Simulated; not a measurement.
# Second-order optical response of Te2Mo (model structure)

How strongly does Te2Mo (model structure) double the frequency of light? The cell was made here by substitution or stacking, whether or not such a phase is known.

Method: DFT, PBE, plane-wave PAW, default files, scalar-relativistic, independent-particle optical response without local fields.

**1. The structure**

The cell holds 3 atoms: 2 Te and 1 Mo. Cell: a = 3.594 Å, b = 3.594 Å, c = 30.959 Å, α = 90.0°, β = 90.0°, γ = 120.0°. All Se replaced by Te in a single layer of MoSe2. Vacuum lies along c. The height across the vacuum is the one that the program set for its solve, not the one typed.

Coordinates:

```cif
data_structure
_symmetry_space_group_name_H-M 'P 1'
_symmetry_Int_Tables_number 1
_cell_length_a 3.5942
_cell_length_b 3.5942
_cell_length_c 30.9593
_cell_angle_alpha 90.000
_cell_angle_beta 90.000
_cell_angle_gamma 120.000
_cell_volume 346.35
loop_
_atom_site_label
_atom_site_type_symbol
_atom_site_fract_x
_atom_site_fract_y
_atom_site_fract_z
_atom_site_occupancy
Te1 Te 0.33333 0.66667 0.36964 1
Te2 Te 0.33333 0.66667 0.25401 1
Mo3 Mo 0.00000 0.00000 0.31185 1
```

**2. Relaxation**

Spectra hang on bond lengths, so the cell is first brought to its minimum.

This step: DFT, PBE, plane-wave PAW, default files, scalar-relativistic, relaxation.

Input file input.yaml:

```yaml
crystal:
  lattice:
    - [3.59416559, 0.0, 0.0]
    - [-1.79708279, 3.1126387, 0.0]
    - [0.0, 0.0, 19.30763106]
  atoms:
    - { symbol: Te, position: [0.33333333, 0.66666667, 0.59269986] }
    - { symbol: Te, position: [0.33333333, 0.66666667, 0.40730014] }
    - { symbol: Mo, position: [0.0, 0.0, 0.50004769] }
  periodic: [true, true, false]
kpoints:
  mp_grid: { grid: [7, 7, 1] }
scf:
  occupations: { method: fermi_dirac, width: 0.05 }
hamiltonian:
  xc: pbe
  pseudopotentials: { kind: paw }
output:
  forces: true
  stress: true
relax:
  f_tol: 0.02
  max_steps: 50
  cell: {}
```

Started as:

```bash
$ dft run input.yaml --threads 4 --pin off --max-ram 8192MiB --backend cpu --events-out ev --progress --plain --runs-dir out
```

Numbers of over 12 decimals in the logs are rounded to 6 here.

The program printed:

```text
[...]
F+E_penalty+E_count = -18916.72902803 eV   max|allowed force component| = 1.252e-3 eV/Å   (the final SCF, on the basis selected at the relaxed cell)
  cell:  # Å, volume = 338.8169 Å³
    - [3.554855, -2.855178281669757e-9, 0]
    - [-1.777428, 3.078595, 0]
    - [0, 0, 30.959259]
  atoms:
    - { symbol: Te, position: [0.333333, 0.666667, 0.370231] }
    - { symbol: Te, position: [0.333333, 0.666667, 0.253436] }
    - { symbol: Mo, position: [3.7025834042549356e-17, 4.52245736084286e-17, 0.311832] }
[key lines of the parts left out:]
SCF converged after 7 iterations
Free energy (F): -18916.729028 eV
Fermi energy:    -4.319060 eV
P = ½ c Tr σ = 0.0074 N/m
```

Wall time 8.2 s (4 threads of Arm Neoverse V2, shared host); peak memory 0.61 GiB.

With the open boundary the program solves in a cell lengthened to 31.0 Å along the normal; volumes below are of that cell.

Step by step:

| step | energy less that of the first step (eV) | largest force component (eV/Å) | volume (Å³) |
| --- | --- | --- | --- |
| 1 | 0.0000 | 0.0600 | 346.35 |
| 2 | -0.0040 | 0.2477 | 336.80 |
| 3 | -0.0087 | 0.0146 | 338.65 |
| 4 | -0.0087 | 0.0013 | 338.82 |
| 5* | -0.0084 | 0.0013 | 338.82 |

Relaxation steps marked * repeat the geometry before them on a plane-wave basis chosen anew for their cell, so energy and pressure can jump there.

The run keeps the 6 symmetry operations that it works with, so distortions that break them were not tested.

| cell as run | before | after | change |
| --- | --- | --- | --- |
| a (Å) | 3.594 | 3.555 | -1.1 % |
| b (Å) | 3.594 | 3.555 | -1.1 % |

The atoms that moved most (Å, along periodic axes as changes of fractional coordinates times the final cell, across vacuum about the mean position):

| atom | dx | dy | dz | length |
| --- | --- | --- | --- | --- |
| Te1 | 0.000 | 0.000 | 0.018 | 0.018 |
| Te2 | 0.000 | 0.000 | -0.018 | 0.018 |

The relaxed structure:

```xyz
3
Lattice="3.5549 0.0000 0.0000 -1.7774 3.0786 0.0000 0.0000 0.0000 30.9593" Properties=species:S:1:pos:R:3
Te    0.0000    2.0524   11.4621
Te    0.0000    2.0524    7.8462
Mo    0.0000    0.0000    9.6541
```

The relaxation ends with a largest force component of 0.0013 eV/Å.

**3. Ground state and bands**

The self-consistent density comes first; it also tells whether there is a gap, which decides the occupations and the need for a Drude term.

This step: DFT, PBE, plane-wave PAW, default files, scalar-relativistic, ground state.

Input file input.yaml:

```yaml
crystal:
  lattice:
    - [3.5548554621, -2.9e-09, 0.0]
    - [-1.7774277286, 3.0785951384, 0.0]
    - [0.0, 0.0, 18.62]
  atoms:
    - { symbol: Te, position: [0.3333333333, 0.6666666667, 0.5970966826] }
    - { symbol: Te, position: [0.3333333333, 0.6666666667, 0.4029033174] }
    - { symbol: Mo, position: [0.0, 0.0, 0.4999967597] }
kpoints:
  mp_grid: { grid: [7, 7, 1] }
  band_path:
    path:
      - [0.0, 0.0, 0.0]
      - [0.5, 0.0, 0.0]
      - [0.33333333, 0.33333333, 0.0]
      - [0.0, 0.0, 0.0]
    npoints: 20
scf:
  occupations: { method: fermi_dirac, width: 0.05 }
  n_extra_bands: 7
hamiltonian:
  xc: pbe
  pseudopotentials: { kind: paw }
output:
  forces: true
  stress: true
  populations: true
  write_bands: true
  write_density: true
  write_potential: true
  elf: true
  volumetric_format: npy
```

The program printed:

```text
[...]
Crystal: 3 atoms, lattice volume = 203.777 Å³
Basis set: ecut = 420 eV, 3957 PW (Γ), exchange–correlation on 48×48×250 points (8 copies of the dense FFT grid, shifted against one another)
Bands: 30, of which v1, the nominal top of the filled ones, is band 23 counted from 1 (22 counted from 0)
[...]
k-points: 8 of 49 (time reversal used)
[...]
SCF 1 converged in 7 iterations: F = -18916.729018 eV  dr2 = 2.59e-8
[...]
SCF converged after 7 iterations
Free energy (F): -18916.729018 eV
[...]
Fermi energy:    2.002244 eV
[...]
```

The job ended after 4 s (4 threads; peak memory 0.56 GiB; 15 s of CPU time).

Numbers from this step:

- free energy: -18916.7290 eV
- Fermi energy: 2.002 eV
- gap by band count: 1.392 eV
- electrons: 46
- symmetry operations: 12
- gap on the path: 1.079 eV
- least direct gap on the path: 1.079 eV

There is a gap, 1.08 eV on the path.

**4. Spectrum**

With the density converged, the vertical transitions are summed over the zone.

This step: DFT, PBE, plane-wave PAW, default files, scalar-relativistic, independent-particle optical response without local fields.

input.yaml, the sections that differ from step 3:

```yaml
kpoints:
  mp_grid: { grid: [7, 7, 1] }
scf:
  occupations: { method: fixed }
output:
  optics:
    e_range: [0, 15]
    de: 0.05
    sigma: 0.2
    nscf_kmesh: { grid: [18, 18, 1] }
    bands: { spectra_wanted_up_to: 15 }
# crystal, hamiltonian: as in step 3
```

The program printed:

```text
Warning: the atoms were moved onto the symmetric positions of the space group found under crystal.symmetry.tolerance 1.0e-5 (fractional; no operation is sought that the atoms, as they stand in a round, miss by more than twice it, and no atom is moved by as much as it), and the run uses the moved positions. Before a round's move an operation carried an atom to 8.04e-5 Å from where it should land, the largest such dist [...]
[...]
Crystal: 3 atoms, lattice volume = 203.777 Å³
Basis set: ecut = 420 eV, 3957 PW (Γ)
Bands: 28, of which v1, the nominal top of the filled ones, is band 23 counted from 1 (22 counted from 0)
Symmetry: 12 space group operations
[...]
k-points: 8 of 49 (time reversal used)
[...]
SCF iter   1: F=—  HF=-18916.721368 eV  |F-HF|=—  |Δ(HF+E_count)|=         —  Δρ=2.90e-3  dr2=6.01e-3  ethr=1.77e-3  ⟨swp⟩=5.9  Hψ=859  notcnv=0  defer=22
[...]
SCF iter  10: F=-18916.729089 eV  HF=-18916.729089 eV  |F-HF|=7.28e-12  |Δ(HF+E_count)|=  7.28e-12  Δρ=3.88e-8  dr2=3.27e-12  ethr=1.00e-12  ⟨swp⟩=10.9  Hψ=997  notcnv=0
SCF 1 converged in 10 iterations: F = -18916.729089 eV  dr2 = 3.27e-12
[...]
NSCF: frozen V_eff on 37 k-points
[...]
output.optics: what the bands over the 71 summed would add to eps1, eps2 and the energy-loss function is held between a lower and an upper bound (9 Lanczos steps). eps1, eps2 and their loss function (loss_summed_bands) are given on every row as the summed bands alone make them. Along an axis, on a row where the two bounds hold the loss function to about 1 % of the greater of itself and 0.5 % of |1/eps|, its cell (loss_completed) is given, with the completed eps1 and eps2 that it is formed of (a cell that is left empty reads nan in the table and null in the record). The two bounds hold it so along every axis on all 301 rows up to 15.000 eV. [rest of the remark cut]
SCF converged after 10 iterations
Free energy (F): -18916.729089 eV
[...]
Internal energy: -18916.729089 eV  (E = F + TS)
E sigma→0 (E₀):  -18916.729089 eV
Fermi energy:    1.307612 eV
[...]
--- Band table (eV; the first three rows and the last of 8) ---
  k-point 0: bands = [... 19 lower, -0.1860, 0.5806, 0.5806, 1.0010, 4.4917, 4.4917, 4.7618, 4.7618, ... 1 higher]
  k-point 1: bands = [... 19 lower, 0.0340, 0.2463, 0.6774, 0.9471, 3.6122, 3.7069, 4.2394, 4.6977, ... 1 higher]
  k-point 2: bands = [... 19 lower, -0.3604, 0.1619, 0.5757, 0.5825, 2.9017, 3.3906, 3.8132, 4.9710, ... 1 higher]
  k-point 7: bands = [... 19 lower, -1.4515, -1.4243, -0.1627, 1.3076, 2.6994, 3.4206, 3.6403, 5.3090, ... 1 higher]
```

Elapsed: 41 s, on 4 threads; peak memory 1.2 GiB.

In the SCF lines HF is the Harris–Foulkes energy and dr2 the Hartree energy of the density residual, in eV; the loop may stop once dr2 is under the threshold and the program's other checks hold. Hψ counts applications of the Hamiltonian.

Numbers from this step:

```
static polarisability along x                         : 11.00 Å
onset (0.5 % absorbance, or the direct gap if higher) : 1.079 eV
strongest absorbance peak                             : 4.867 eV
peak absorbance                                       : 21.79 %
least direct gap on the mesh                          : 1.079 eV
bands summed                                          : 71
spectra valid up to                                   : 20.89 eV
program's estimate of the k-sum error in Im epsilon   : 0.05 %
electrons in the f-sum                                : 26.80
```

The absorbance of the free sheet, E ∥ x or y has structure finer than the step of the table below, so its rows give means over 0.5 eV, whole bins alone (the curve runs from 0 to 15 eV). Peaks (eV: height): 1.80: 14.4, 2.95: 21.6, 4.85: 21.8, 8.45: 20.1.

Absorbance of the free sheet, E ∥ x or y against photon energy; means over each step:

photon energy (eV), absorbance of the free sheet, E ∥ x or y (%) and a bar:
```
      0.5        0.0 
      1.0        1.5 ##
      1.5        8.0 ############
      2.0       11.6 #################
      2.5       13.6 ####################
      3.0       20.8 ##############################
      3.5       19.5 ############################
      4.0       15.6 #######################
      4.5       18.2 ##########################
      5.0       18.4 ###########################
      5.5        7.6 ###########
      6.0        6.5 #########
      6.5        6.4 #########
      7.0        6.3 #########
      7.5        9.0 #############
      8.0       13.8 ####################
      8.5       19.0 ############################
      9.0       15.3 ######################
      9.5       12.4 ##################
     10.0        9.8 ##############
     10.5        8.5 ############
     11.0        8.7 #############
     11.5        6.7 ##########
     12.0        7.6 ###########
     12.5        7.2 ##########
     13.0        6.2 #########
     13.5        5.7 ########
     14.0        4.8 #######
     14.5        4.6 #######
```

**5. Second-order susceptibility**

The static χ(2) follows from first-order wave functions by the 2n+1 theorem, local fields included.

This step: DFT, PBE, plane-wave PAW, default files, scalar-relativistic, static second-order response by perturbation theory.

input.yaml, the sections that differ from step 4:

```yaml
crystal:
  lattice:
    - [3.5548554621, -2.9e-09, 0.0]
    - [-1.7774277286, 3.0785951384, 0.0]
    - [0.0, 0.0, 18.62]
  atoms:
    - { symbol: Te, position: [0.3333333333, 0.6666666667, 0.5970966826] }
    - { symbol: Te, position: [0.3333333333, 0.6666666667, 0.4029033174] }
    - { symbol: Mo, position: [0.0, 0.0, 0.4999967597] }
  periodic: [true, true, false]
dielectric:
  raman: true
# kpoints, scf, hamiltonian: as in step 4
# output: removed
```

The program printed:

```text
[...]
Crystal: 3 atoms, lattice volume = 339.610 Å³
Basis set: ecut = 420 eV, 6541 PW (Γ), exchange–correlation on 48×48×432 points (8 copies of the dense FFT grid, shifted against one another)
Bands: 28, of which v1, the nominal top of the filled ones, is band 23 counted from 1 (22 counted from 0)
[...]
k-points: 16 of 49 (irreducible under 2 space group operations, time reversal used)
[...]
SCF 1 converged in 9 iterations: F = -18916.729019 eV  dr2 = 4.27e-11
[...]
DFPT response loops at Γ: preconditioner auto → none (the input reference at scf.mixing.eps_inf says where Resta's filter doesn't serve); β = 0.50; Broyden in place of MSR1
[...]
Bands: 24, of which v1, the nominal top of the filled ones, is band 23 counted from 1 (22 counted from 0)
k-points: 136
[...]
SCF 1 converged in 6 iterations: F = -18916.715920 eV  dr2 = 5.63e-11
[...]
SCF converged after 9 iterations
Free energy (F): -18916.729019 eV
[...]
Fermi energy:    -5.013953 eV
[...]
ε∞ (high-frequency dielectric tensor):
[...]
α∞ (the layer's polarisability for a field applied outside it; Å, Gaussian; ε∞ is over the cell's 31.032 Å):
[...]
solved inside a basis spanned on kpoints, on 16×16×2 k-points transformed towards the longest dipole: ε∞ is read to err by 2.3e-2, Z* by 2.6e-2 e (field_mesh: kpoints solves on kpoints); Z* is corrected for what the basis lacks
[...]
```

Elapsed: 14 min, on 4 threads; peak memory 3.1 GiB; 49 min of CPU time.

Read-outs, printed or worked out from the files:

```
largest chi(2) component at low energy : 55.59 nm pm/V
```

Static second-order susceptibility; symmetry ties some of these components together, cell value times cell height. Chi2, by row:

| component | χ(2) (nm·pm/V) |
| --- | --- |
| xxy | -55.59 |
| yyy | 55.59 |

**6. Results**

| Quantity | Value |
| --- | --- |
| gap on the path | 1.08 eV |
| least direct gap on the path | 1.08 eV |
| static polarisability along x | 11.0 Å |
| onset (0.5 % absorbance, or the direct gap if higher) | 1.08 eV |
| strongest absorbance peak | 4.87 eV |
| peak absorbance | 21.8 % |
| largest chi(2) component at low energy (second-order susceptibility) | 55.6 nm pm/V |

What this shows: The largest component at low energy is 55.6 nm pm/V. In the base spectrum excitons and phonon-assisted transitions are missing, and so are local fields; PBE gaps are as a rule too small, which pulls the onset down and the polarisability up. In the base run ε includes the program's bounded estimate of what the bands above those summed add. Spin-orbit coupling is left out although heavy atoms are present. In the base run the cell is 18.6 Å high, and the in-plane polarisability is (ε − 1) times that height over 4π; a run in another cell uses its own height.

[Logs are printed without paths, hosts, clocks, repeated set-up lines and the standing remarks that a program may print on its own settings, such as how far it seeks lower states.]

[Hosts, paths, dates, database ids (printed as entryN), source tags and the programs' standing remarks are cut or masked in the printed files.]
